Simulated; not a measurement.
## Ab initio melt-quench of GaGeTe5 (119 atoms)

Aim: cool GaGeTe5 (119 atoms) from the melt with forces from DFT, and see what structure freezes in.

Program: an electronic-structure code. Level of theory: Kohn-Sham DFT, PBE+D3(BJ), PAW (set soft_2, large core), plane waves. Results are calculated unless marked as measured.

**Experiments to compare with.** The Ge-Te bond length in melt-quenched Ge14.3Ga14.3Te71.4 glass was obtained from a joint fit to diffraction and EXAFS data (“Short range order and topology of GexGaxTe100-2x glasses”, 2020, arxiv:2003.00772): nearest Ge–Te distance 2.6 Å; nearest Ga–Te distance 2.625 Å; nearest Te–Te distance 2.77 Å (by ND+XRD+EXAFS with RMC).

## Step 1: Set-up

The cell holds 119 atoms: 17 Ga, 17 Ge and 85 Te. Cell: a = 15.833 Å, b = 15.833 Å, c = 15.833 Å, α = 90.0°, β = 90.0°, γ = 90.0°. 119 atoms (17 Ga, 17 Ge, 85 Te) packed at random in a cube at 5.55 g/cm³ and pushed apart as soft spheres; a start for melting by ab initio MD, not an equilibrated structure.

Before any run, some limits are plain. The electron count is odd and the run has no spin polarisation, so levels at the top are partly filled by construction. The Brillouin zone is sampled at Γ only, in a cell whose shortest periodic width is 16 Å. No spin–orbit coupling is included, so levels derived from the heavy atoms are approximate.

## Step 2: Single point at the start

The forces at the start show how far the geometry lies from a minimum of this functional.

Contents of input.yaml:

```yaml
crystal:
  lattice:
    - [15.8331, 0.0, 0.0]
    - [0.0, 15.8331, 0.0]
    - [0.0, 0.0, 15.8331]
  atoms:
    - { symbol: Ga, position: [0.63743, 0.346, 0.97536] }
    - { symbol: Ga, position: [0.7647, 0.26478, 0.07683] }
    - { symbol: Ga, position: [0.03157, 0.50729, 0.4462] }
    - { symbol: Ga, position: [0.43973, 0.24877, 0.94138] }
    - { symbol: Ga, position: [0.2674, 0.90987, 0.3101] }
    - { symbol: Ga, position: [0.37551, 0.82474, 0.17355] }
    - { symbol: Ga, position: [0.49712, 0.55095, 0.39729] }
    - { symbol: Ga, position: [0.88896, 0.14526, 0.33561] }
    - { symbol: Ga, position: [0.06514, 0.53098, 0.09044] }
    - { symbol: Ga, position: [0.77554, 0.51713, 0.75839] }
    - { symbol: Ga, position: [0.82847, 0.46253, 0.3222] }
    - { symbol: Ga, position: [0.0672, 0.67656, 0.5481] }
    - { symbol: Ga, position: [0.13087, 0.64645, 0.71648] }
    - { symbol: Ga, position: [0.537, 0.93343, 0.62826] }
    - { symbol: Ga, position: [0.76726, 0.07279, 0.22155] }
    - { symbol: Ga, position: [0.62468, 0.22341, 0.16869] }
    - { symbol: Ga, position: [0.30002, 0.46579, 0.3372] }
    - { symbol: Ge, position: [0.34918, 0.56837, 0.61329] }
    - { symbol: Ge, position: [0.52219, 0.34373, 0.73184] }
    - { symbol: Ge, position: [0.2194, 0.19105, 0.58227] }
    - { symbol: Ge, position: [0.61269, 0.67196, 0.51596] }
    - { symbol: Ge, position: [0.31851, 0.94528, 0.07764] }
    - { symbol: Ge, position: [0.70698, 0.9188, 0.26959] }
    - { symbol: Ge, position: [0.78323, 0.99719, 0.39899] }
    - { symbol: Ge, position: [0.46857, 0.79266, 0.31477] }
    - { symbol: Ge, position: [0.55238, 0.50191, 0.54397] }
    - { symbol: Ge, position: [0.0863, 0.12976, 0.95617] }
    - { symbol: Ge, position: [0.69098, 0.07919, 0.81305] }
    - { symbol: Ge, position: [0.60186, 0.12782, 0.65311] }
    - { symbol: Ge, position: [0.7988, 0.54941, 0.15204] }
    - { symbol: Ge, position: [0.40415, 0.66992, 0.46748] }
    - { symbol: Ge, position: [0.14393, 0.93664, 0.51096] }
    - { symbol: Ge, position: [0.12495, 0.34717, 0.69103] }
    - { symbol: Ge, position: [0.19456, 0.18995, 0.1729] }
    - { symbol: Te, position: [0.6899, 0.83997, 0.52672] }
    - { symbol: Te, position: [0.89464, 0.31266, 0.66331] }
    - { symbol: Te, position: [0.43537, 0.1361, 0.48348] }
    - { symbol: Te, position: [0.63242, 0.92025, 0.86543] }
    - { symbol: Te, position: [0.17734, 0.90295, 0.68753] }
    - { symbol: Te, position: [0.72224, 0.95422, 0.04175] }
    - { symbol: Te, position: [0.99674, 0.44399, 0.75592] }
    - { symbol: Te, position: [0.65209, 0.66044, 0.67541] }
    - { symbol: Te, position: [0.17066, 0.79627, 0.42451] }
    - { symbol: Te, position: [0.22755, 0.25528, 0.31649] }
    - { symbol: Te, position: [0.14487, 0.43688, 0.21712] }
    - { symbol: Te, position: [0.34211, 0.34609, 0.60696] }
    - { symbol: Te, position: [0.96068, 0.77622, 0.00814] }
    - { symbol: Te, position: [0.85586, 0.66544, 0.31555] }
    - { symbol: Te, position: [0.46749, 0.41427, 0.18656] }
    - { symbol: Te, position: [0.71129, 0.01721, 0.58602] }
    - { symbol: Te, position: [0.6232, 0.83894, 0.12528] }
    - { symbol: Te, position: [0.10624, 0.91202, 0.98413] }
    - { symbol: Te, position: [0.27517, 0.53568, 0.06711] }
    - { symbol: Te, position: [0.38555, 0.26981, 0.78062] }
    - { symbol: Te, position: [0.07484, 0.631, 0.31579] }
    - { symbol: Te, position: [0.97492, 0.16631, 0.72834] }
    - { symbol: Te, position: [0.9869, 0.90257, 0.80832] }
    - { symbol: Te, position: [0.36284, 0.11753, 0.16057] }
    - { symbol: Te, position: [0.1947, 0.77971, 0.17972] }
    - { symbol: Te, position: [0.97808, 0.1388, 0.11539] }
    - { symbol: Te, position: [0.40583, 0.60143, 0.77249] }
    - { symbol: Te, position: [0.63026, 0.76689, 0.30455] }
    - { symbol: Te, position: [0.86466, 0.7242, 0.13724] }
    - { symbol: Te, position: [0.05831, 0.29406, 0.02929] }
    - { symbol: Te, position: [0.19221, 0.08905, 0.38711] }
    - { symbol: Te, position: [0.61764, 0.73606, 0.97485] }
    - { symbol: Te, position: [0.34396, 0.32573, 0.11245] }
    - { symbol: Te, position: [0.37439, 0.67229, 0.07631] }
    - { symbol: Te, position: [0.89314, 0.36763, 0.8708] }
    - { symbol: Te, position: [0.95773, 0.95247, 0.60839] }
    - { symbol: Te, position: [0.57424, 0.03524, 0.2151] }
    - { symbol: Te, position: [0.38622, 0.3128, 0.2963] }
    - { symbol: Te, position: [0.83998, 0.83441, 0.43925] }
    - { symbol: Te, position: [0.10863, 0.5204, 0.59696] }
    - { symbol: Te, position: [0.20494, 0.56991, 0.4671] }
    - { symbol: Te, position: [0.78594, 0.5458, 0.57705] }
    - { symbol: Te, position: [0.37617, 0.77274, 0.92032] }
    - { symbol: Te, position: [0.70656, 0.13974, 0.35902] }
    [... 35 atom lines left out ...]
    - { symbol: Te, position: [0.42559, 0.46831, 0.92806] }
    - { symbol: Te, position: [0.6797, 0.54593, 0.03854] }
    - { symbol: Te, position: [0.09452, 0.95395, 0.35885] }
    - { symbol: Te, position: [0.13155, 0.79847, 0.82642] }
    - { symbol: Te, position: [0.30101, 0.33999, 0.44306] }
    - { symbol: Te, position: [0.53762, 0.36363, 0.35922] }
kpoints:
  mp_grid: { grid: [1, 1, 1] }
hamiltonian:
  xc: pbe
  pseudopotentials: { kind: paw, core: large }
  dispersion: d3bj
scf:
  occupations: { method: fermi_dirac, width: 0.121 }
output:
  forces: true
```

On the command line:

```bash
dft run input.yaml --threads 32 --pin off --max-ram 143360MiB --backend cuda --events-out ev --progress --plain --runs-dir out
```

Numbers of over 12 decimals in the logs are rounded to 6 here.

The program printed:

```text
band count auto-derived: 612 (N_el = 969.0; filled up to band 485; 604 by the electrons, moments and atoms)
Engine: dft, aarch64-unknown-linux-gnu
Pseudopotentials: kind: paw
Pseudopotential: Ga, paw, valence charge 13, recommended cutoff 420 eV (normal), Ga.paw
Pseudopotential: Ge, paw, valence charge 14, recommended cutoff 420 eV (normal), Ge.paw
Pseudopotential: Te, paw, valence charge 6, recommended cutoff 420 eV (normal), Te.paw#standard-large-core
Functional definition: PBE
  parameter kappa = 0.804
  parameter beta = 0.066725
  exchange = pbe_x(kappa = kappa, mu = beta*pi^2/3)
  correlation = pbe_c(beta = beta)
device memory: the entry about to start is reckoned to put 9.0 GiB on a device that reports 182.5 GiB free
GPU FFT provider: cuFFT
GPU libraries: cuBLAS 13.8.1, cuFFT 12.4.0, cuSOLVER 12.3.2
GPU matrix products: emulated (plane waves: as basis.precision tells), large ones in fixed point in workspaces of 1.00 GiB
Crystal: 119 atoms, lattice volume = 3969.153 Å³
Basis set: ecut = 420 eV, 77605 PW (Γ), exchange–correlation on 216×216×216 points (8 copies of the dense FFT grid, shifted against one another)
Bands: 612, of which v1, the nominal top of the filled ones, is band 485 counted from 1 (484 counted from 0)
Symmetry: 1 space group operations
Space group: P1 (ITA 1), of the structure as read, at distance tolerance 1.6e-4 Å
k-points: 1
Non-local potential: Ga, projectors of the file, l = 0: 2, l = 1: 2, l = 2: 3, l = 3: 1
Non-local potential: Ge, projectors of the file, l = 0: 2, l = 1: 2, l = 2: 3, l = 3: 1
Non-local potential: Te, projectors of the file, l = 0: 2, l = 1: 2, l = 2: 2, l = 3: 1
PAW form: soft (Blöchl's): semilocal exchange-correlation on the pseudo side does not see the compensation charge
PAW one-centre angular grid: Ga, 590 points (default); XC on 64 Gauss nodes
PAW one-centre angular grid: Ge, 590 points (default); XC on 64 Gauss nodes
PAW one-centre angular grid: Te, 194 points (default); XC on 64 Gauss nodes
Initial density: superposition of atomic densities (chi_scale 0.1, normalization cell, long waves kept (reshape's long-wave potential 0.37 eV rms))
Initial wavefunctions: pseudopotential atomic-orbital guess
GPU buffer pool allocated for 1259712 grid points (all kernels)
GPU transforms: local potential and band sums: pruned to the plane-wave sphere, on 108×108×108
Functional: x = pbe(κ = 0.804, μ = 0.219515), c = pbe(β = 0.066725)
SCF iter   1: F=—  HF=-557664.937542 eV  |F-HF|=—  |Δ(HF+E_count)|=         —  Δρ=2.07e-2  dr2=2.16e2  ethr=3.10e-3  ⟨swp⟩=7.0  Hψ=2639  notcnv=0
preconditioner: auto → LDOS  [metal: Δε(μ)=0.056 eV  Ē_g=7.147 eV  σ=0.121 eV  W_gap=0.12  n_scr=690 (ndim 8)  ℏωp=14.8 eV  f_vac=0.014  D(μ)=77.91/eV (n_scr^D=460)  β→1.0]
SCF iter   2: F=—  HF=-557649.893130 eV  |F-HF|=—  |Δ(HF+E_count)|=    1.50e1  Δρ=9.35e-3  dr2=1.02e1  ethr=3.10e-3  ⟨swp⟩=4.0  Hψ=1348  notcnv=0
SCF iter   3: F=—  HF=-557648.988901 eV  |F-HF|=—  |Δ(HF+E_count)|=   9.04e-1  Δρ=4.23e-3  dr2=1.53e0  ethr=1.05e-3  ⟨swp⟩=3.0  Hψ=1346  notcnv=0  defer=1
SCF iter   4: F=—  HF=-557648.511302 eV  |F-HF|=—  |Δ(HF+E_count)|=   4.78e-1  Δρ=1.27e-3  dr2=1.15e-1  ethr=1.58e-4  ⟨swp⟩=2.0  Hψ=1137  notcnv=0  defer=1
SCF iter   5: F=—  HF=-557648.484835 eV  |F-HF|=—  |Δ(HF+E_count)|=   2.65e-2  Δρ=3.59e-4  dr2=1.21e-2  ethr=1.19e-5  ⟨swp⟩=2.0  Hψ=1007  notcnv=0  defer=1
SCF iter   6: F=—  HF=-557648.486009 eV  |F-HF|=—  |Δ(HF+E_count)|=   1.17e-3  Δρ=1.19e-4  dr2=1.53e-3  ethr=1.25e-6  ⟨swp⟩=2.0  Hψ=1017  notcnv=0  defer=1
SCF iter   7: F=—  HF=-557648.486144 eV  |F-HF|=—  |Δ(HF+E_count)|=   1.35e-4  Δρ=3.56e-5  dr2=1.09e-4  ethr=1.58e-7  ⟨swp⟩=2.0  Hψ=1104  notcnv=0  defer=1
SCF iter   8: F=—  HF=-557648.488246 eV  |F-HF|=—  |Δ(HF+E_count)|=   2.10e-3  Δρ=1.46e-5  dr2=1.58e-5  ethr=1.13e-8  ⟨swp⟩=2.0  Hψ=1138  notcnv=0  defer=1
SCF iter   9: F=—  HF=-557648.488244 eV  |F-HF|=—  |Δ(HF+E_count)|=   1.34e-6  Δρ=5.57e-6  dr2=2.61e-6  ethr=1.64e-9  ⟨swp⟩=2.0  Hψ=1140  notcnv=0  defer=1
SCF iter  10: F=-557648.488244 eV  HF=-557648.488244 eV  |F-HF|=3.71e-7  |Δ(HF+E_count)|=   1.04e-8  Δρ=2.30e-6  dr2=4.20e-7  ethr=1.03e-10  ⟨swp⟩=4.0  Hψ=1888  notcnv=0
WARN: dispersion: an atom stands within reach of a switch of its C6 between two reference coordination numbers of its element: through that C6 alone, e_disp changes by 0.025 eV or more while the distances to its neighbours run over a stretch of 0.05 Å that contains this geometry (sites counted from 0 in the run's list of atoms or, [...]
SCF 1 converged in 10 iterations: F = -557648.488244 eV  dr2 = 4.20e-7
  greatest PAW one-centre occupation: 0.998 electrons in one spin orbital (limit 2), on the Ge atom at site 23 (counted from 0), in its partial waves of l = 2
SCF converged after 10 iterations
Free energy (F): -557648.488244 eV
Harris-Foulkes:  -557648.488244 eV  (|F-HF|=3.71e-7)
Internal energy: -557644.460661 eV  (E = F + TS)
E sigma→0 (E₀):  -557646.474452 eV
Entropy (-TS):   -4.027583 eV (-33.845 meV/atom)
Fermi energy:    5.544608 eV
--- Per-component energies (eV) ---
  E_band       = -4787.146929
  E_kinetic    = 9402.827339
  E_local      = -109648.662624  (includes V_loc(G=0)·N_el)
  E_nonlocal   = 17530.073786
  E_hartree    = 49522.682700
  E_xc         = -32449.547722
  E_vxc        = -8970.968591  (∫ρ·V_xc dr)
  E_paw        = -445193.539968  (= ΣΔE_a)
  E_vpaw       = -12145.755159  (= ΣTr[D̂ρ^β])
  E_aug_tail   = 0.003453  (compensation charges beyond the density's cutoff)
  E_ewald      = -46764.976914
  E_disp       = -43.320713  (pairwise vdW)
  E_smearing   = -4.027583  (= −TS)
  E_closure    = -0.000000  (closes the sum)
  Σ components = -557648.488244   (vs F -557648.488244, Δ=0.00e0)
--- Forces (eV/Å), atoms counted from 1 ---
[... 119 lines of forces left out ...]
  max |Σ_I F_I| component: 5.42e-5 eV/Å
```

It took 2.3 s on 1 × NVIDIA GB200 with 32 threads of Arm Neoverse V2, shared host; peak memory 2 GiB.

That memory is the host's; the program planned up to 9 GiB on the GPU. Forces of this run were stored rounded, and per-atom blocks of the log weren't kept.

The program notes that potentials were chosen by core size and the dispersion model switches parameters near this geometry.

Numbers from this run:

```yaml
free_energy: -557648.4882 eV
free_energy_per_atom: -4686.1218 eV/atom
scf_cycles: 10
r_m_s_force_component: 0.8435 eV/Å
longest_force: 3.88 eV/Å
fermi_energy: 5.545 eV
```

The r.m.s. force component of 0.84 eV/Å sets the starting point.

Length of the force by element:

```csv
element,coordination,atoms,mean length of the force (eV/Å),spread,least,most
Ga,all,17,0.987,0.590,0.155,1.92
Ge,all,17,0.945,0.590,0.251,2.70
Te,all,85,1.36,0.791,0.194,3.88
```

## Step 3: Melting at 1400 K

The random start is held at a high temperature, to make it forget its packing.

input.yaml, as its differences from that of step 2:

```diff
@@ -17 +17,8 @@
   forces: true
+md:
+  timestep: 3
+  n_steps: 350
+  ensemble: nvt_langevin
+  temperature: 1400
+  initial_velocities: maxwell_boltzmann
+  seed: 5576
```

The program printed:

```text
Warning: md: disabling space-group detection — thermal motion breaks the input geometry's symmetry, so no spatial operation reduces the k-mesh or symmetrises the density; time reversal is kept, so that k and −k are solved as one point where they differ and the mesh holds both, and exact exchange and, on two spinor components, a DFT+U term hold to it where the run has them: [...]
[...]
Crystal: 119 atoms, lattice volume = 3969.153 Å³
Basis set: ecut = 420 eV, 77605 PW (Γ), exchange–correlation on 216×216×216 points (8 copies of the dense FFT grid, shifted against one another)
Bands: 612, of which v1, the nominal top of the filled ones, is band 485 counted from 1 (484 counted from 0)
Symmetry: 1 space group operations
k-points: 1
[...]
SCF iter   1: F=—  HF=-557664.937537 eV  |F-HF|=—  |Δ(HF+E_count)|=         —  Δρ=2.07e-2  dr2=2.16e2  ethr=3.10e-3  ⟨swp⟩=7.0  Hψ=2639  notcnv=0
[...]
SCF iter   2: F=—  HF=-557649.893132 eV  |F-HF|=—  |Δ(HF+E_count)|=    1.50e1  Δρ=9.35e-3  dr2=1.02e1  ethr=3.10e-3  ⟨swp⟩=4.0  Hψ=1348  notcnv=0
[...]
SCF iter  11: F=-557648.488244 eV  HF=-557648.488244 eV  |F-HF|=6.74e-8  |Δ(HF+E_count)|=   3.81e-8  Δρ=1.06e-6  dr2=9.35e-8  ethr=1.03e-11  ⟨swp⟩=4.0  Hψ=1980  notcnv=0
[...]
SCF 1 converged in 11 iterations: F = -557648.488244 eV  dr2 = 9.35e-8
[...]
md step    16: t =    48.00 fs  T =  1553.9 K  F+E_penalty+E_count = -557655.65817893 eV  E_kin = 23.901990 eV  (6 SCF iters)
[... from here on, the SCF cycles and remarks between the steps are left out ...]
md step    44: t =   132.00 fs  T =  1663.9 K  F+E_penalty+E_count = -557659.75486783 eV  E_kin = 25.593614 eV  (6 SCF iters)
md step    72: t =   216.00 fs  T =  1431.7 K  F+E_penalty+E_count = -557663.71791907 eV  E_kin = 22.022730 eV  (6 SCF iters)
md step   100: t =   300.00 fs  T =  1306.3 K  F+E_penalty+E_count = -557663.50208969 eV  E_kin = 20.093438 eV  (7 SCF iters)
md step   128: t =   384.00 fs  T =  1525.5 K  F+E_penalty+E_count = -557664.61599229 eV  E_kin = 23.464438 eV  (6 SCF iters)
md step   156: t =   468.00 fs  T =  1351.9 K  F+E_penalty+E_count = -557666.44616680 eV  E_kin = 20.794411 eV  (6 SCF iters)
md step   184: t =   552.00 fs  T =  1367.2 K  F+E_penalty+E_count = -557668.91911175 eV  E_kin = 21.030821 eV  (6 SCF iters)
md step   212: t =   636.00 fs  T =  1348.0 K  F+E_penalty+E_count = -557668.84925466 eV  E_kin = 20.734182 eV  (6 SCF iters)
md step   240: t =   720.00 fs  T =  1297.9 K  F+E_penalty+E_count = -557666.89248824 eV  E_kin = 19.963906 eV  (7 SCF iters)
md step   268: t =   804.00 fs  T =  1466.0 K  F+E_penalty+E_count = -557667.88543993 eV  E_kin = 22.550435 eV  (6 SCF iters)
md step   296: t =   888.00 fs  T =  1268.0 K  F+E_penalty+E_count = -557666.82183810 eV  E_kin = 19.504460 eV  (6 SCF iters)
md step   324: t =   972.00 fs  T =  1420.7 K  F+E_penalty+E_count = -557668.65584993 eV  E_kin = 21.853425 eV  (6 SCF iters)
md step   349: t =  1047.00 fs  T =  1408.7 K  F+E_penalty+E_count = -557668.32673664 eV  E_kin = 21.668796 eV  (6 SCF iters)
md step   350: t =  1050.00 fs  T =  1392.3 K  F+E_penalty+E_count = -557668.44038566 eV  E_kin = 21.416601 eV  (7 SCF iters)
SCF converged after 7 iterations
Free energy (F): -557668.440386 eV
[...]
Internal energy: -557664.980998 eV  (E = F + TS)
E sigma→0 (E₀):  -557666.710692 eV
Entropy (-TS):   -3.459388 eV (-29.070 meV/atom)
Fermi energy:    5.435886 eV
[...]
--- Forces (eV/Å), atoms counted from 1 ---
[... 119 lines of forces left out ...]
  max |Σ_I F_I| component: 2.92e-5 eV/Å
--- MD trajectory: 350 steps, t = 0.0 → 1050.0 fs ---
  final state: T = 1392.3 K   F+E_penalty+E_count = -557668.44038566 eV   E_kin = 21.416601 eV
```

It took 4.5 min on 1 × NVIDIA GB200 with 32 threads; peak memory 2 GiB.

That memory is the host's.

The program notes that it switched symmetry off.

The trajectory, sampled:

```csv
time (fs),T (K),potential (meV/atom)
0.0,1388,0.0
72.0,1651,-95.4
144.0,1574,-91.0
210.0,1452,-127.2
276.0,1415,-127.8
348.0,1480,-132.5
420.0,1389,-145.6
492.0,1262,-154.0
564.0,1335,-173.3
630.0,1411,-171.3
696.0,1381,-157.7
768.0,1444,-165.7
840.0,1385,-159.5
912.0,1441,-157.1
984.0,1407,-173.7
1050.0,1392,-167.7
```

Mean square displacement from the first frame to the last: Ga 3.4 Å², Ge 3.4 Å², Te 2.6 Å².

Table of mean square displacement by time lag:

```csv
time lag (fs),Ga (Å²),Ge (Å²),Te (Å²)
3,4.6e-4,4.1e-4,2.5e-4
24,0.0275,0.0244,0.0149
45,0.0878,0.0776,0.0480
66,0.169,0.149,0.0939
90,0.273,0.241,0.156
111,0.367,0.323,0.214
132,0.459,0.403,0.273
153,0.549,0.480,0.333
177,0.648,0.562,0.400
198,0.732,0.631,0.460
219,0.813,0.698,0.519
240,0.891,0.762,0.578
264,0.976,0.830,0.645
285,1.05,0.884,0.704
306,1.11,0.937,0.763
327,1.18,0.991,0.821
351,1.24,1.06,0.886
372,1.30,1.11,0.941
393,1.35,1.17,0.994
414,1.40,1.23,1.05
438,1.47,1.30,1.10
459,1.52,1.37,1.15
480,1.56,1.43,1.20
501,1.60,1.50,1.25
525,1.65,1.57,1.30
```

From 281 steps of 3.0 fs, resolution about 40 cm-1. Table of vibrational density of states by wavenumber; read off at these points; values in 1e-3 per cm⁻¹:

```csv
wavenumber (cm⁻¹),Ga,Ge,Te
0.0,0.51,0.429,3.91
39.6,0.565,0.462,4.21
50.0,0.583,0.481,4.11
100.0,0.642,0.546,3.12
150.0,0.499,0.471,1.95
200.0,0.281,0.321,1.05
250.0,0.172,0.139,0.480
300.0,0.105,0.0699,0.293
350.0,0.0613,0.0429,0.260
400.0,0.0390,0.0365,0.183
450.0,0.0297,0.0255,0.128
500.0,0.0218,0.0158,0.106
550.0,0.0145,0.0151,0.0871
600.0,0.0157,0.0146,0.0649
650.0,0.0152,0.0124,0.0556
700.0,0.0101,0.0113,0.0502
750.0,0.00817,0.00903,0.0471
800.0,0.00740,0.0100,0.0367
850.0,0.00694,0.00712,0.0370
900.0,0.00542,0.00594,0.0276
950.0,0.00543,0.00567,0.0277
1000.0,0.00409,0.00590,0.0237
1050.0,0.00523,0.00467,0.0238
1100.0,0.00497,0.00366,0.0204
1150.0,0.00366,0.00431,0.0189
1200.0,0.00368,0.00369,0.0175
1250.0,0.00430,0.00270,0.0166
1300.0,0.00387,0.00297,0.0160
1350.0,0.00253,0.00272,0.0144
1400.0,0.00250,0.00269,0.0123
1450.0,0.00193,0.00263,0.0123
```

Over the second half of 1050 fs the temperature averages 1389 K with swings of 68 K r.m.s. From first frame to last Ge has the largest mean square displacement, 3.4 Å² at the end; the farthest move is 3.75 Å. By the end of the lags followed (0.53 ps), the least mobile element has a mean square displacement of 1.3 Å², too little over such short lags to show that the memory of the start is lost. The vibrational density of states (Ga) has its highest peak at 98.9 cm⁻¹. The Langevin noise broadens this spectrum and gives it a smooth tail at high frequency. The run spans 1.05 ps, too short for its means to be equilibrium values.

(Continued in part 2 of 5.)

[Logs are printed without paths, hosts, clocks, repeated set-up lines and the standing remarks that a program may print on its own settings, such as how far it seeks lower states.]

[Hosts, paths, dates, database ids (printed as entryN), source tags and the programs' standing remarks are cut or masked in the printed files.]
